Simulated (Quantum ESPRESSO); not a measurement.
# Band extrema and thermoelectric coefficients of RbBr, part 3 of 5

Wanted: the gap, valleys, effective masses and constant-relaxation-time transport of RbBr.

Quantum ESPRESSO 7.5; DFT LDA, scalar-relativistic, plane waves, PseudoDojo stringent norm-conserving pseudopotentials.

So far, gap on the ground-state mesh (eV): step 2 (a first look on a coarse mesh) 3.67; step 3 (relaxing the structure) 4.11. The relaxed cell has a = 3.966 Å (conventional setting).

## Step 4: Ground state

The self-consistent density of the unstrained cell, on which its band runs build.

scf.in

```
 &control
    calculation='scf',
    prefix='x',
    outdir='./tmp',
    pseudo_dir='./pseudo',
    tprnfor=.true.,
    tstress=.true.,
 /
 &system
    ibrav=0,
    nat=2,
    ntyp=2,
    ecutwfc=76.0,
    occupations='fixed',
    nbnd=15,
 /
 &electrons
    conv_thr=1.0d-12,
    mixing_beta=0.7,
    electron_maxstep=100,
 /
ATOMIC_SPECIES
 Rb     85.4678  Rb.upf
 Br     79.9040  Br.upf
CELL_PARAMETERS angstrom
     3.966479231    0.000000000    0.000000000
     0.000000000    3.966479231    0.000000000
     0.000000000    0.000000000    3.966479231
ATOMIC_POSITIONS crystal
 Rb     0.000000000   0.000000000   0.000000000
 Br     0.500000000   0.500000000   0.500000000
K_POINTS automatic
 6 6 6 0 0 0
```

Launch:

```sh
$ OMP_NUM_THREADS=1 mpirun -n 4 pw.x -nk 4 -in scf.in > scf.out
```

Log:

```text
[banner, memory and clock lines left out]
Program PWSCF v.7.5

     Message from routine setup:
     using ibrav=0 with symmetry is DISCOURAGED, use correct ibrav instead

     G-vector sticks info

     bravais-lattice index     =            0
     lattice parameter (alat)  =       7.4956  a.u.
     unit-cell volume          =     421.1261 (a.u.)^3
     number of atoms/cell      =            2
     number of atomic types    =            2
     number of electrons       =        26.00
     number of Kohn-Sham states=           15
     kinetic-energy cutoff     =      76.0000  Ry
     charge density cutoff     =     304.0000  Ry
     scf convergence threshold =      1.0E-12
     mixing beta               =       0.7000
     number of iterations used =            8  plain     mixing
     Exchange-correlation= SLA  PW   NOGX NOGC
                           (   1   4   0   0   0   0   0)

     celldm(1)=   7.495559  celldm(2)=   0.000000  celldm(3)=   0.000000
     celldm(4)=   0.000000  celldm(5)=   0.000000  celldm(6)=   0.000000

     crystal axes: (cart. coord. in units of alat)
               a(1) = (   1.000000   0.000000   0.000000 )
               a(2) = (   0.000000   1.000000   0.000000 )
               a(3) = (   0.000000   0.000000   1.000000 )

     reciprocal axes: (cart. coord. in units 2 pi/alat)
               b(1) = (  1.000000  0.000000  0.000000 )
               b(2) = (  0.000000  1.000000  0.000000 )
               b(3) = (  0.000000  0.000000  1.000000 )

     PseudoPot. # 1 for Rb read from file:
     ./pseudo/Rb.upf
     Pseudo is Norm-conserving + core correction, Zval =  9.0
     Using radial grid of 2226 points,  6 beta functions with:
                l(1) =   0
                l(2) =   0
                l(3) =   1
                l(4) =   1
                l(5) =   2
                l(6) =   2

     PseudoPot. # 2 for Br read from file:
     ./pseudo/Br.upf
     Pseudo is Norm-conserving + core correction, Zval = 17.0
     Using radial grid of 1084 points,  6 beta functions with:
                l(1) =   0
                l(2) =   0
                l(3) =   1
                l(4) =   1
                l(5) =   2
                l(6) =   2

     atomic species   valence    mass     pseudopotential
     Rb                9.00    85.46780     Rb( 1.00)
     Br               17.00    79.90400     Br( 1.00)

     48 Sym. Ops., with inversion, found

   Cartesian axes

     site n.     atom                  positions (alat units)
         1        Rb     tau(   1) = (   0.0000000   0.0000000   0.0000000  )
         2        Br     tau(   2) = (   0.5000000   0.5000000   0.5000000  )

     number of k points=    20
                       cart. coord. in units 2pi/alat
        k(    1) = (   0.0000000   0.0000000   0.0000000), wk =   0.0092593
        k(    2) = (   0.0000000   0.0000000   0.1666667), wk =   0.0555556
        k(    3) = (   0.0000000   0.0000000   0.3333333), wk =   0.0555556
        k(    4) = (   0.0000000   0.0000000  -0.5000000), wk =   0.0277778
        k(    5) = (   0.0000000   0.1666667   0.1666667), wk =   0.1111111
        k(    6) = (   0.0000000   0.1666667   0.3333333), wk =   0.2222222
        k(    7) = (   0.0000000   0.1666667  -0.5000000), wk =   0.1111111
        k(    8) = (   0.0000000   0.3333333   0.3333333), wk =   0.1111111
        k(    9) = (   0.0000000   0.3333333  -0.5000000), wk =   0.1111111
        k(   10) = (   0.0000000  -0.5000000  -0.5000000), wk =   0.0277778
        k(   11) = (   0.1666667   0.1666667   0.1666667), wk =   0.0740741
        k(   12) = (   0.1666667   0.1666667   0.3333333), wk =   0.2222222
        k(   13) = (   0.1666667   0.1666667  -0.5000000), wk =   0.1111111
        k(   14) = (   0.1666667   0.3333333   0.3333333), wk =   0.2222222
        k(   15) = (   0.1666667   0.3333333  -0.5000000), wk =   0.2222222
        k(   16) = (   0.1666667  -0.5000000  -0.5000000), wk =   0.0555556
        k(   17) = (   0.3333333   0.3333333   0.3333333), wk =   0.0740741
        k(   18) = (   0.3333333   0.3333333  -0.5000000), wk =   0.1111111
        k(   19) = (   0.3333333  -0.5000000  -0.5000000), wk =   0.0555556
        k(   20) = (  -0.5000000  -0.5000000  -0.5000000), wk =   0.0092593

     Dense  grid:    37561 G-vectors     FFT dimensions: (  45,  45,  45)

     Initial potential from superposition of free atoms

     starting charge      25.9799, renormalised to      26.0000
     Starting wfcs are   14 randomized atomic wfcs +    1 random wfcs

     per-process dynamical memory:    28.2 Mb

     Self-consistent Calculation

     iteration #  1     ecut=    76.00 Ry     beta= 0.70
     Davidson diagonalization with overlap
     ethr =  1.00E-02,  avg # of iterations =  5.0

     Threshold (ethr) on eigenvalues was too large:
     Diagonalizing with lowered threshold

     Davidson diagonalization with overlap
     ethr =  1.48E-04,  avg # of iterations =  2.8

     total energy              =    -334.35902763 Ry
     estimated scf accuracy    <       0.03553097 Ry

     iteration #  2     ecut=    76.00 Ry     beta= 0.70
     Davidson diagonalization with overlap
     ethr =  1.37E-04,  avg # of iterations =  2.7

     total energy              =    -334.36902503 Ry
     estimated scf accuracy    <       0.00841459 Ry

     iteration #  3     ecut=    76.00 Ry     beta= 0.70
     Davidson diagonalization with overlap
     ethr =  3.24E-05,  avg # of iterations =  2.4

     total energy              =    -334.37079009 Ry
     estimated scf accuracy    <       0.00011802 Ry

     iteration #  4     ecut=    76.00 Ry     beta= 0.70
     Davidson diagonalization with overlap
     ethr =  4.54E-07,  avg # of iterations =  5.5

     total energy              =    -334.37081331 Ry
     estimated scf accuracy    <       0.00001252 Ry

     iteration #  5     ecut=    76.00 Ry     beta= 0.70
     Davidson diagonalization with overlap
     ethr =  4.82E-08,  avg # of iterations =  2.1

     total energy              =    -334.37081632 Ry
     estimated scf accuracy    <       0.00000016 Ry

     iteration #  6     ecut=    76.00 Ry     beta= 0.70
     Davidson diagonalization with overlap
     ethr =  6.22E-10,  avg # of iterations =  3.8

     total energy              =    -334.37081639 Ry
     estimated scf accuracy    <       0.00000007 Ry

     iteration #  7     ecut=    76.00 Ry     beta= 0.70
     Davidson diagonalization with overlap
     ethr =  2.59E-10,  avg # of iterations =  2.0

     total energy              =    -334.37081639 Ry
     estimated scf accuracy    <       0.00000001 Ry

     iteration #  8     ecut=    76.00 Ry     beta= 0.70
     Davidson diagonalization with overlap
     ethr =  4.07E-11,  avg # of iterations =  2.6

     total energy              =    -334.37081639 Ry
     estimated scf accuracy    <          4.2E-10 Ry

     iteration #  9     ecut=    76.00 Ry     beta= 0.70
     Davidson diagonalization with overlap
     ethr =  1.61E-12,  avg # of iterations =  3.0

     total energy              =    -334.37081639 Ry
     estimated scf accuracy    <          5.4E-11 Ry

     iteration # 10     ecut=    76.00 Ry     beta= 0.70
     Davidson diagonalization with overlap
     ethr =  2.08E-13,  avg # of iterations =  2.2

     total energy              =    -334.37081639 Ry
     estimated scf accuracy    <          4.7E-12 Ry

     iteration # 11     ecut=    76.00 Ry     beta= 0.70
     Davidson diagonalization with overlap
     ethr =  1.00E-13,  avg # of iterations =  1.1

     End of self-consistent calculation

          k = 0.0000 0.0000 0.0000 (  4729 PWs)   bands (ev):

   -54.1064 -54.1064 -54.1064 -54.1047 -54.1047 -20.2247  -8.2388  -4.1776
    -4.1776  -4.1776   4.5149   4.5149   4.5149   8.7831   9.8209

          k = 0.0000 0.0000 0.1667 (  4733 PWs)   bands (ev):

   -54.1064 -54.1064 -54.1064 -54.1047 -54.1047 -20.2157  -8.2423  -4.2265
    -4.1581  -4.1581   3.8673   4.4788   4.4788   9.5382  10.0512

          k = 0.0000 0.0000 0.3333 (  4725 PWs)   bands (ev):

   -54.1064 -54.1064 -54.1064 -54.1047 -54.1046 -20.1976  -8.2535  -4.3055
    -4.1183  -4.1183   2.9232   4.4034   4.4034  10.6961  10.9911

          k = 0.0000 0.0000-0.5000 (  4700 PWs)   bands (ev):

   -54.1064 -54.1064 -54.1064 -54.1047 -54.1046 -20.1885  -8.2613  -4.3358
    -4.0982  -4.0982   2.5376   4.3640   4.3640  11.2872  12.0441

          k = 0.0000 0.1667 0.1667 (  4723 PWs)   bands (ev):

   -54.1064 -54.1064 -54.1064 -54.1047 -54.1047 -20.2070  -8.2291  -4.3010
    -4.1581  -4.1401   3.7248   4.1542   4.4699  10.0575  10.4906

          k = 0.0000 0.1667 0.3333 (  4724 PWs)   bands (ev):

   -54.1064 -54.1064 -54.1064 -54.1047 -54.1046 -20.1893  -8.2062  -4.3904
    -4.2039  -4.1038   3.0713   4.0869   4.4483  10.9213  11.0494

          k = 0.0000 0.1667-0.5000 (  4726 PWs)   bands (ev):

   -54.1064 -54.1064 -54.1064 -54.1047 -54.1046 -20.1804  -8.1967  -4.4079
    -4.2475  -4.0854   2.7629   4.0935   4.4355  11.1518  11.7419

          k = 0.0000 0.3333 0.3333 (  4703 PWs)   bands (ev):

   -54.1064 -54.1064 -54.1064 -54.1047 -54.1046 -20.1727  -8.1081  -4.5386
    -4.3882  -4.0744   3.2856   3.6554   4.5407  10.4494  11.1460

          k = 0.0000 0.3333-0.5000 (  4704 PWs)   bands (ev):

   -54.1064 -54.1064 -54.1064 -54.1047 -54.1046 -20.1643  -8.0574  -4.5661
    -4.5241  -4.0595   3.2232   3.6511   4.5882  10.1872  11.0341

          k = 0.0000-0.5000-0.5000 (  4684 PWs)   bands (ev):

   -54.1064 -54.1064 -54.1064 -54.1047 -54.1046 -20.1562  -7.9818  -4.6532
    -4.6532  -4.0465   3.4658   3.4658   4.6700   9.6970  10.7323

          k = 0.1667 0.1667 0.1667 (  4752 PWs)   bands (ev):

   -54.1064 -54.1064 -54.1064 -54.1047 -54.1047 -20.1984  -8.2052  -4.2772
    -4.2772  -4.1288   3.7488   4.1041   4.1041  10.6047  11.1287

          k = 0.1667 0.1667 0.3333 (  4706 PWs)   bands (ev):

   -54.1064 -54.1064 -54.1064 -54.1047 -54.1046 -20.1812  -8.1594  -4.4124
    -4.2288  -4.1966   3.2044   3.9996   4.1643  11.3561  11.4288

          k = 0.1667 0.1667-0.5000 (  4704 PWs)   bands (ev):

   -54.1064 -54.1064 -54.1064 -54.1047 -54.1046 -20.1725  -8.1377  -4.4541
    -4.2509  -4.2041   2.9146   3.9452   4.2724  11.6118  11.7342

          k = 0.1667 0.3333 0.3333 (  4700 PWs)   bands (ev):

   -54.1064 -54.1064 -54.1064 -54.1046 -54.1046 -20.1649  -8.0623  -4.5067
    -4.4005  -4.2002   3.3494   3.5569   4.1195  11.0045  11.8711

          k = 0.1667 0.3333-0.5000 (  4702 PWs)   bands (ev):

   -54.1064 -54.1064 -54.1064 -54.1046 -54.1046 -20.1566  -8.0120  -4.5585
    -4.4944  -4.1857   3.2019   3.5295   4.1698  10.6887  11.7178

          k = 0.1667-0.5000-0.5000 (  4696 PWs)   bands (ev):

   -54.1064 -54.1064 -54.1064 -54.1046 -54.1046 -20.1487  -7.9445  -4.6174
    -4.6174  -4.1670   3.3397   3.3397   4.1362  10.3184  11.6828

          k = 0.3333 0.3333 0.3333 (  4707 PWs)   bands (ev):

   -54.1064 -54.1064 -54.1064 -54.1046 -54.1046 -20.1491  -7.9670  -4.4412
    -4.4412  -4.4261   3.3581   3.3581   3.5494  11.7057  12.4786

          k = 0.3333 0.3333-0.5000 (  4720 PWs)   bands (ev):

   -54.1064 -54.1064 -54.1064 -54.1046 -54.1046 -20.1413  -7.9172  -4.5470
    -4.4501  -4.4075   3.1340   3.2580   3.5377  11.6582  12.4240

          k = 0.3333-0.5000-0.5000 (  4716 PWs)   bands (ev):

   -54.1064 -54.1064 -54.1064 -54.1046 -54.1046 -20.1335  -7.8677  -4.5435
    -4.5435  -4.3961   3.0895   3.0895   3.3096  11.8842  12.8082

          k =-0.5000-0.5000-0.5000 (  4680 PWs)   bands (ev):

   -54.1064 -54.1064 -54.1064 -54.1046 -54.1046 -20.1259  -7.8281  -4.5054
    -4.5054  -4.5054   2.9654   2.9654   2.9654  13.0653  13.0653

     highest occupied, lowest unoccupied level (ev):     4.6700    8.7831

!    total energy              =    -334.37081639 Ry
     estimated scf accuracy    <          5.9E-14 Ry

     The total energy is the sum of the following terms:
     one-electron contribution =    -190.34702894 Ry
     hartree contribution      =      96.38704071 Ry
     xc contribution           =     -67.61619060 Ry
     ewald contribution        =    -172.79463756 Ry

     convergence has been achieved in  11 iterations

     Forces acting on atoms (cartesian axes, Ry/au):

     atom    1 type  1   force =     0.00000000    0.00000000    0.00000000
     atom    2 type  2   force =     0.00000000    0.00000000    0.00000000

     Total force =     0.000000     Total SCF correction =     0.000000

     Computing stress (Cartesian axis) and pressure

          total   stress  (Ry/bohr**3)                   (kbar)     P=        0.02
   0.00000013   0.00000000   0.00000000            0.02        0.00        0.00
   0.00000000   0.00000013   0.00000000            0.00        0.02        0.00
   0.00000000   0.00000000   0.00000013            0.00        0.00        0.02

     XML data file, charge density, pseudopotentials, collected wavefunctions
```

The job ended after 8 s (4 MPI ranks of Arm Neoverse V1, shared host; peak memory 0.08 GiB; 32 s of CPU time).

At this level the gap is 4.11 eV on the k-mesh of the self-consistent run, which can miss the band edges.

[end of part 3 of 5]

[Launcher and loader lines and one remark on files are left out of these logs.]

[Logs are printed without paths, hosts, clocks, repeated set-up lines and the standing remarks that a program may print on its own settings, such as how far it seeks lower states.]

[Hosts, paths, dates, database ids (printed as entryN), source tags and the programs' standing remarks are cut or masked in the printed files.]
